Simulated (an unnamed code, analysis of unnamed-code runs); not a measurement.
## Ru_Ge under the (110) surface of Ge3N4: energy against depth

How does the energy of Ru_Ge change with depth under the (110) face of Ge3N4? Model: a cell of 84 host atoms with 1 Ge taken out and 1 Ru put in, a symmetric slab with vacuum.

Main program and level: unnamed code; plane-wave PAW DFT, PBEsol; a slab with vacuum, neutral defects.

## (1) The structure

The cell holds 84 atoms: 35 Ge, 48 N and 1 Ru. Cell: a = 9.251 Å, b = 13.945 Å, c = 20.000 Å, α = 90.0°, β = 90.0°, γ = 90.0°. It derives from Ge3N4 (space group P6_3/m), repeated 3×1×1. Vacuum lies along c. Nearest the centre at fractional (0.654, 0.351, 0.659): Ru37 at 0.00 Å, N46 at 1.85 Å, N55 at 1.85 Å, N74 at 1.86 Å, N41 at 1.94 Å, Ge29 at 2.71 Å, Ge57 at 2.87 Å, Ge61 at 3.07 Å.

As a file:

```xyz
84
Lattice="9.2506 0.0000 0.0000 0.0000 13.9446 0.0000 0.0000 0.0000 20.0000" Properties=species:S:1:pos:R:3
Ge    1.5728    3.0245   11.8078
Ge    2.4512   10.0623    7.3211
Ge    0.9914    8.8448   10.0157
Ge    0.1137    2.0685    6.8131
Ge    1.3667    7.4863   12.4571
Ge    0.1981    1.1669    9.9128
Ge    2.8853    5.8005   10.0888
Ge    1.7158   13.4250    7.5449
Ge    2.9695    4.8987   13.1885
Ge    2.0939   12.0673    9.9864
Ge    0.6347   10.8501   12.6810
Ge    1.5104    3.9428    8.1938
N     2.9075    4.4139   11.3135
N     2.3536   11.8662    8.1652
N     0.7335    9.0466   11.8369
N     0.1758    2.5535    8.6882
N     2.5285    9.2065    9.1245
N     1.4334    3.9336   13.5422
N     1.3290    6.8314   10.5104
N     0.1683   14.1656    6.7388
N     0.0933    1.8377   11.6211
N     0.9088    9.7732    6.5121
N     2.1772   11.1411   13.4893
N     2.9899    5.1295    8.3807
N     1.6497    3.0337    6.4593
N     0.5568   11.7051   10.8773
N     2.9145    6.7462   13.2631
N     1.7541    0.1359    9.4913
Ge    4.6564    3.0247   11.8076
Ge    5.5348   10.0621    7.3209
Ge    4.0750    8.8448   10.0156
Ge    3.1972    2.0685    6.8129
Ge    4.4503    7.4865   12.4570
Ge    3.2815    1.1670    9.9126
Ge    5.9688    5.8005   10.0887
Ge    4.7994   13.4250    7.5448
Ru    6.0530    4.8987   13.1883
Ge    5.1775   12.0676    9.9862
Ge    3.7182   10.8503   12.6810
Ge    4.5939    3.9427    8.1936
N     5.9908    4.4141   11.3134
N     5.4372   11.8661    8.1651
N     3.8169    9.0467   11.8369
N     3.2592    2.5535    8.6879
N     5.6120    9.2061    9.1242
N     4.5169    3.9336   13.5422
N     4.4127    6.8315   10.5105
N     3.2517   14.1656    6.7387
N     3.1768    1.8380   11.6207
N     3.9922    9.7729    6.5124
N     5.2608   11.1404   13.4895
N     6.0733    5.1295    8.3806
N     4.7333    3.0337    6.4592
N     3.6405   11.7053   10.8773
N     5.9981    6.7463   13.2629
N     4.8376    0.1360    9.4912
Ge    7.7401    3.0242   11.8080
Ge    8.6183   10.0621    7.3209
Ge    7.1585    8.8449   10.0155
Ge    6.2807    2.0685    6.8130
Ge    7.5339    7.4865   12.4568
Ge    6.3651    1.1669    9.9126
Ge    9.0522    5.8003   10.0888
Ge    7.8829   13.4251    7.5449
Ge    9.1365    4.8986   13.1884
Ge    8.2610   12.0673    9.9862
Ge    6.8018   10.8502   12.6812
Ge    7.6774    3.9428    8.1937
N     9.0746    4.4136   11.3135
N     8.5204   11.8661    8.1650
N     6.9002    9.0467   11.8367
N     6.3427    2.5535    8.6880
N     8.6957    9.2062    9.1243
N     7.6004    3.9335   13.5422
N     7.4963    6.8313   10.5105
N     6.3354   14.1656    6.7387
N     6.2604    1.8379   11.6207
N     7.0758    9.7727    6.5122
N     8.3443   11.1397   13.4899
N     9.1569    5.1295    8.3806
N     7.8168    3.0337    6.4594
N     6.7239   11.7054   10.8774
N     9.0814    6.7461   13.2629
N     7.9212    0.1360    9.4912
```

The cell's shortest repeat is 9.3 Å.

## (2) The clean slab

The slab is cut stoichiometric, symmetric and without a dipole, at the in-plane lattice of the database's bulk structure, and all its atoms relax. Miller indices refer to pymatgen's conventional standard cell, whose axes can be ordered otherwise than in the space-group symbol.

slab/input.yaml

```yaml
crystal:
  lattice:
    - [3.083521, 0.0, 0.0]
    - [0.0, 13.944622, 0.0]
    - [0.0, 0.0, 20.0]
  atoms:
    - { symbol: Ge, position: [0.75, 0.2031681, 0.5876278] }
    - { symbol: Ge, position: [0.75, 0.7031681, 0.3863545] }
    - { symbol: Ge, position: [0.25, 0.6177423, 0.5155359] }
    - { symbol: Ge, position: [0.25, 0.1177423, 0.3142626] }
    - { symbol: Ge, position: [0.25, 0.5854259, 0.6727286] }
    - { symbol: Ge, position: [0.25, 0.0854259, 0.4714553] }
    - { symbol: Ge, position: [0.75, 0.4145742, 0.5285447] }
    - { symbol: Ge, position: [0.75, 0.9145742, 0.3272714] }
    - { symbol: Ge, position: [0.75, 0.3822578, 0.6857374] }
    - { symbol: Ge, position: [0.75, 0.8822578, 0.4844641] }
    - { symbol: Ge, position: [0.25, 0.7968319, 0.6136455] }
    - { symbol: Ge, position: [0.25, 0.2968319, 0.4123722] }
    - { symbol: "N", position: [0.75, 0.3333333, 0.6006366] }
    - { symbol: "N", position: [0.75, 0.8333333, 0.3993634] }
    - { symbol: "N", position: [0.25, 0.6666667, 0.6006366] }
    - { symbol: "N", position: [0.25, 0.1666667, 0.3993634] }
    - { symbol: "N", position: [0.75, 0.6515427, 0.471349] }
    - { symbol: "N", position: [0.75, 0.1515427, 0.6726223] }
    - { symbol: "N", position: [0.25, 0.4863585, 0.5268607] }
    - { symbol: "N", position: [0.25, 0.9863585, 0.3255874] }
    - { symbol: "N", position: [0.25, 0.1651842, 0.545125] }
    - { symbol: "N", position: [0.25, 0.6651842, 0.3438517] }
    - { symbol: "N", position: [0.75, 0.8348158, 0.6561483] }
    - { symbol: "N", position: [0.75, 0.3348158, 0.454875] }
    - { symbol: "N", position: [0.25, 0.3484573, 0.3273777] }
    - { symbol: "N", position: [0.25, 0.8484573, 0.528651] }
    - { symbol: "N", position: [0.75, 0.5136415, 0.6744126] }
    - { symbol: "N", position: [0.75, 0.0136415, 0.4731393] }
basis:
  ecutwfc: 420
  xc_grid: 2
hamiltonian:
  xc: pbesol
  pseudopotentials: { kind: paw, paw: { folder: soft_1 }, xc_functional: pbe }
kpoints:
  mp_grid: { grid: [6, 2, 1] }
scf:
  occupations: { method: fermi_dirac, width: 0.01 }
  max_iter: 100
relax:
  f_tol: 0.01
  max_steps: 100
  random_displacement: { amplitude: 0.03, seed: 1564 }
output:
  forces: true
  eigenvalues: true
```

Started as:

```sh
> dft run input.yaml --threads 32 --pin off --max-ram 84787MiB --backend cuda --events-out ev --progress --plain --runs-dir out --max-vram 78GiB
```

Numbers of over 12 decimals in the logs are rounded to 6 here.

The program printed:

```text
[... repeated set-up lines and file paths are left out, and long positions are rounded to six places ...]
[...]
Engine: dft, aarch64-unknown-linux-gnu
[...]
Pseudopotential: Ge, paw, valence charge 14, recommended cutoff 420 eV (normal), soft_1/Ge.paw
Pseudopotential: N, paw, valence charge 5, recommended cutoff 420 eV (normal), soft_1/N.paw
Functional definition: PBEsol
[...]
Crystal: 28 atoms, lattice volume = 859.971 Å³
Basis set: ecut = 420 eV, 16735 PW (Γ), exchange–correlation on 48×192×270 points (8 copies of the dense FFT grid, shifted against one another)
Bands: 152, of which v1, the nominal top of the filled ones, is band 124 counted from 1 (123 counted from 0)
[...]
k-points: 8 of 12 (time reversal used)
[...]
Functional: x = pbesol(κ = 0.804, μ = 0.123457), c = pbesol(β = 0.046)
[...]
relax step   1: F+E_penalty+E_count = -57081.81489204 eV  Δ(F+E_penalty+E_count) = +0.000e0 eV  max|allowed force component| = 2.579e0 eV/Å  Δτ_max = 0.0000 Å  (16 SCF iters, dr2 threshold 2.50e-6 eV, [...]
[...]
relax step   9: F+E_penalty+E_count = -57088.58145355 eV  Δ(F+E_penalty+E_count) = -1.752e-1 eV  max|allowed force component| = 9.274e-1 eV/Å  Δτ_max = 0.2000 Å  (15 SCF iters, dr2 threshold 1.00e-4 e [...]
[...]
relax step  27: F+E_penalty+E_count = -57091.87361841 eV  Δ(F+E_penalty+E_count) = -1.117e-4 eV  max|allowed force component| = 2.996e-3 eV/Å  Δτ_max = 0.0040 Å  (7 SCF iters, accepted)
[...]
--- Relaxed structure (27 steps of the walk, 25 accepted, 0 SCFs on fresh bases) ---
[...]
```

It took 27 s on 1 × NVIDIA GB200 with 32 threads of Arm Neoverse V2, shared host; peak memory 1.3 GiB; 2.5 min of CPU time.

Step by step (22 of 27):

```tsv
step	energy less that of the first step (eV)	largest force component (eV/Å)
1	0.0000	2.5792
2	-1.5015	1.9465
3	-2.7460	1.5637
5	-4.7640	0.9221
6	-5.3651	2.2077
7	-6.0891	0.7221
8	-6.5914	1.1874
10	-6.8804	0.4253
11	-6.8562	0.4889
12	-6.9212	0.1203
13	-6.9357	0.0906
15	-7.0366	0.7671
16	-7.2709	1.0178
17	-7.8001	1.1741
18	-8.5884	1.0253
20	-9.7914	0.7534
21	-9.9862	0.2624
22	-9.9513	0.6132
23	-10.0344	0.3281
25	-10.0556	0.1158
26	-10.0586	0.0151
27	-10.0587	0.0030
```

Relaxation steps 11, 22 were tried and not accepted.

The atoms that moved most (Å, from the sites as typed, ahead of the random displacement, the mean shift of all atoms taken out):

```tsv
atom	dx	dy	dz	length
N25	0.878	-1.823	-0.089	2.026
N18	-0.879	1.823	0.089	2.026
Ge8	-0.597	0.674	0.999	1.345
Ge5	0.596	-0.674	-0.999	1.345
N24	0.677	0.463	-0.718	1.090
N21	-0.677	-0.463	0.718	1.090
N13	0.595	-0.232	-0.700	0.948
N16	-0.595	0.232	0.700	0.948
```

With the common shift taken out, atoms move by up to 2.03 Å from the bulk-cut sites, and by up to 1.00 Å along the normal.

On a dense mesh the slab's energy differs by under 1 meV an atom, so the sampling is kept; the layers are compared at one sampling, where most of this error should cancel, which was not tested.

## (3) Does the supercell reconstruct?

The clean supercell is relaxed from displaced atoms, since a reconstruction that only the larger cell allows would otherwise be counted to the defect.

pristine.relax/input.yaml

```yaml
crystal:
  lattice:
    - [9.250563, 0.0, 0.0]
    - [0.0, 13.944622, 0.0]
    - [0.0, 0.0, 20.0]
  atoms:
    - { symbol: Ge, position: [0.17014842, 0.2168745, 0.59039691] }
    - { symbol: Ge, position: [0.26493189, 0.72161074, 0.36605514] }
    - { symbol: Ge, position: [0.1071728, 0.63421028, 0.50074099] }
    - { symbol: Ge, position: [0.01226628, 0.1483111, 0.34067068] }
    - { symbol: Ge, position: [0.1478449, 0.53689367, 0.62282084] }
    - { symbol: Ge, position: [0.02148257, 0.08371061, 0.49563168] }
    - { symbol: Ge, position: [0.31193454, 0.4159391, 0.50444618] }
    - { symbol: Ge, position: [0.18552392, 0.96274646, 0.377271] }
    - { symbol: Ge, position: [0.32112113, 0.3513186, 0.65941453] }
    - { symbol: Ge, position: [0.22623071, 0.86544557, 0.49935854] }
    - { symbol: Ge, position: [0.06848464, 0.7780549, 0.63404158] }
    - { symbol: Ge, position: [0.1632103, 0.28278579, 0.40966118] }
    - { symbol: "N", position: [0.31439328, 0.31652773, 0.56567889] }
    - { symbol: "N", position: [0.25429252, 0.85093127, 0.40831067] }
    - { symbol: "N", position: [0.07916705, 0.64873367, 0.5917916] }
    - { symbol: "N", position: [0.01901039, 0.1831199, 0.4343994] }
    - { symbol: "N", position: [0.27333298, 0.66013793, 0.45618641] }
    - { symbol: "N", position: [0.15506096, 0.28209748, 0.67711321] }
    - { symbol: "N", position: [0.14372198, 0.48988743, 0.52550891] }
    - { symbol: "N", position: [0.01821246, 1.01581396, 0.33694914] }
    - { symbol: "N", position: [0.01018662, 0.13178862, 0.58104781] }
    - { symbol: "N", position: [0.09818176, 0.70090125, 0.32559606] }
    - { symbol: "N", position: [0.23523347, 0.79881222, 0.6744812] }
    - { symbol: "N", position: [0.32317238, 0.36786617, 0.41902298] }
    - { symbol: "N", position: [0.17832912, 0.21752327, 0.32295943] }
    - { symbol: "N", position: [0.06007116, 0.83949466, 0.54390167] }
    - { symbol: "N", position: [0.31515806, 0.48381915, 0.66313123] }
    - { symbol: "N", position: [0.18969074, 0.00976615, 0.47457826] }
    - { symbol: Ge, position: [0.50348175, 0.2168745, 0.59039691] }
    - { symbol: Ge, position: [0.59826522, 0.72161074, 0.36605514] }
    - { symbol: Ge, position: [0.44050614, 0.63421028, 0.50074099] }
    - { symbol: Ge, position: [0.34559962, 0.1483111, 0.34067068] }
    - { symbol: Ge, position: [0.48117824, 0.53689367, 0.62282084] }
    - { symbol: Ge, position: [0.3548159, 0.08371061, 0.49563168] }
    - { symbol: Ge, position: [0.64526787, 0.4159391, 0.50444618] }
    - { symbol: Ge, position: [0.51885725, 0.96274646, 0.377271] }
    - { symbol: Ge, position: [0.65445446, 0.3513186, 0.65941453] }
    - { symbol: Ge, position: [0.55956404, 0.86544557, 0.49935854] }
    - { symbol: Ge, position: [0.40181797, 0.7780549, 0.63404158] }
    - { symbol: Ge, position: [0.49654364, 0.28278579, 0.40966118] }
    - { symbol: "N", position: [0.64772661, 0.31652773, 0.56567889] }
    - { symbol: "N", position: [0.58762585, 0.85093127, 0.40831067] }
    - { symbol: "N", position: [0.41250038, 0.64873367, 0.5917916] }
    - { symbol: "N", position: [0.35234373, 0.1831199, 0.4343994] }
    - { symbol: "N", position: [0.60666631, 0.66013793, 0.45618641] }
    - { symbol: "N", position: [0.48839429, 0.28209748, 0.67711321] }
    - { symbol: "N", position: [0.47705531, 0.48988743, 0.52550891] }
    - { symbol: "N", position: [0.3515458, 1.01581396, 0.33694914] }
    - { symbol: "N", position: [0.34351996, 0.13178862, 0.58104781] }
    - { symbol: "N", position: [0.4315151, 0.70090125, 0.32559606] }
    - { symbol: "N", position: [0.5685668, 0.79881222, 0.6744812] }
    - { symbol: "N", position: [0.65650571, 0.36786617, 0.41902298] }
    - { symbol: "N", position: [0.51166245, 0.21752327, 0.32295943] }
    - { symbol: "N", position: [0.39340449, 0.83949466, 0.54390167] }
    - { symbol: "N", position: [0.64849139, 0.48381915, 0.66313123] }
    - { symbol: "N", position: [0.52302408, 0.00976615, 0.47457826] }
    - { symbol: Ge, position: [0.83681508, 0.2168745, 0.59039691] }
    - { symbol: Ge, position: [0.93159856, 0.72161074, 0.36605514] }
    - { symbol: Ge, position: [0.77383947, 0.63421028, 0.50074099] }
    - { symbol: Ge, position: [0.67893295, 0.1483111, 0.34067068] }
    - { symbol: Ge, position: [0.81451157, 0.53689367, 0.62282084] }
    - { symbol: Ge, position: [0.68814923, 0.08371061, 0.49563168] }
    - { symbol: Ge, position: [0.9786012, 0.4159391, 0.50444618] }
    - { symbol: Ge, position: [0.85219059, 0.96274646, 0.377271] }
    - { symbol: Ge, position: [0.98778779, 0.3513186, 0.65941453] }
    - { symbol: Ge, position: [0.89289738, 0.86544557, 0.49935854] }
    - { symbol: Ge, position: [0.7351513, 0.7780549, 0.63404158] }
    - { symbol: Ge, position: [0.82987697, 0.28278579, 0.40966118] }
    - { symbol: "N", position: [0.98105994, 0.31652773, 0.56567889] }
    - { symbol: "N", position: [0.92095918, 0.85093127, 0.40831067] }
    - { symbol: "N", position: [0.74583372, 0.64873367, 0.5917916] }
    - { symbol: "N", position: [0.68567706, 0.1831199, 0.4343994] }
    - { symbol: "N", position: [0.93999965, 0.66013793, 0.45618641] }
    - { symbol: "N", position: [0.82172763, 0.28209748, 0.67711321] }
    - { symbol: "N", position: [0.81038865, 0.48988743, 0.52550891] }
    - { symbol: "N", position: [0.68487913, 1.01581396, 0.33694914] }
    - { symbol: "N", position: [0.67685329, 0.13178862, 0.58104781] }
    - { symbol: "N", position: [0.76484843, 0.70090125, 0.32559606] }
    - { symbol: "N", position: [0.90190013, 0.79881222, 0.6744812] }
    - { symbol: "N", position: [0.98983905, 0.36786617, 0.41902298] }
    - { symbol: "N", position: [0.84499578, 0.21752327, 0.32295943] }
    - { symbol: "N", position: [0.72673782, 0.83949466, 0.54390167] }
    - { symbol: "N", position: [0.98182473, 0.48381915, 0.66313123] }
    - { symbol: "N", position: [0.85635741, 0.00976615, 0.47457826] }
basis:
  ecutwfc: 420
  xc_grid: 2
hamiltonian:
  xc: pbesol
  pseudopotentials: { kind: paw, paw: { folder: soft_1 }, xc_functional: pbe }
kpoints:
  mp_grid: { grid: [2, 2, 1] }
scf:
  occupations: { method: fermi_dirac, width: 0.01 }
  max_iter: 80
output:
  forces: true
relax:
  f_tol: 0.015
  max_steps: 80
  random_displacement: { amplitude: 0.05, seed: 1573 }
```

The program printed:

```text
[...]
Crystal: 84 atoms, lattice volume = 2579.912 Å³
Basis set: ecut = 420 eV, 50455 PW (Γ), exchange–correlation on 128×192×270 points (8 copies of the dense FFT grid, shifted against one another)
Bands: 456, of which v1, the nominal top of the filled ones, is band 372 counted from 1 (371 counted from 0)
[...]
k-points: 4
[...]
SCF iter  21: F=-171273.487375 eV  HF=-171273.487369 eV  |F-HF|=5.64e-6  |Δ(HF+E_count)|=   1.71e-6  Δρ=1.16e-5  dr2=5.15e-6  ethr=7.56e-10  ⟨swp⟩=3.0  Hψ=6191  notcnv=0
SCF 1 converged in 21 iterations: F = -171273.487375 eV  dr2 = 5.15e-6
[...]
relax step   1: F+E_penalty+E_count = -171273.48737497 eV  Δ(F+E_penalty+E_count) = +0.000e0 eV  max|allowed force component| = 2.437e0 eV/Å  Δτ_max = 0.0000 Å  (21 SCF iters, dr2 threshold 5.63e-6 eV [...]
[...]
SCF 6 converged in 12 iterations: F = -171275.620853 eV  dr2 = 3.57e-8
[...]
relax step   6: F+E_penalty+E_count = -171275.62085344 eV  Δ(F+E_penalty+E_count) = -6.782e-4 eV  max|allowed force component| = 3.252e-3 eV/Å  Δτ_max = 0.0053 Å  (12 SCF iters, accepted)
SCF converged after 12 iterations
[...]
```

Elapsed: 11 s, on 1 × NVIDIA GB200 with 32 threads; peak memory 1.5 GiB; 39 s of CPU time.

Atoms end at most 0.00 Å from the small cell's positions, so the small cell's structure is at least a local minimum.

(Continued in part 2 of 2.)

[Logs are printed without paths, hosts, clocks, repeated set-up lines and the standing remarks that a program may print on its own settings, such as how far it seeks lower states.]

[Hosts, paths, dates, database ids (printed as entryN), source tags and the programs' standing remarks are cut or masked in the printed files.]

[Maps of the electrostatic potential energy from the unnamed code leave out the sawtooth potential of an applied field or a dipole correction, so their vacuum need not be flat.]
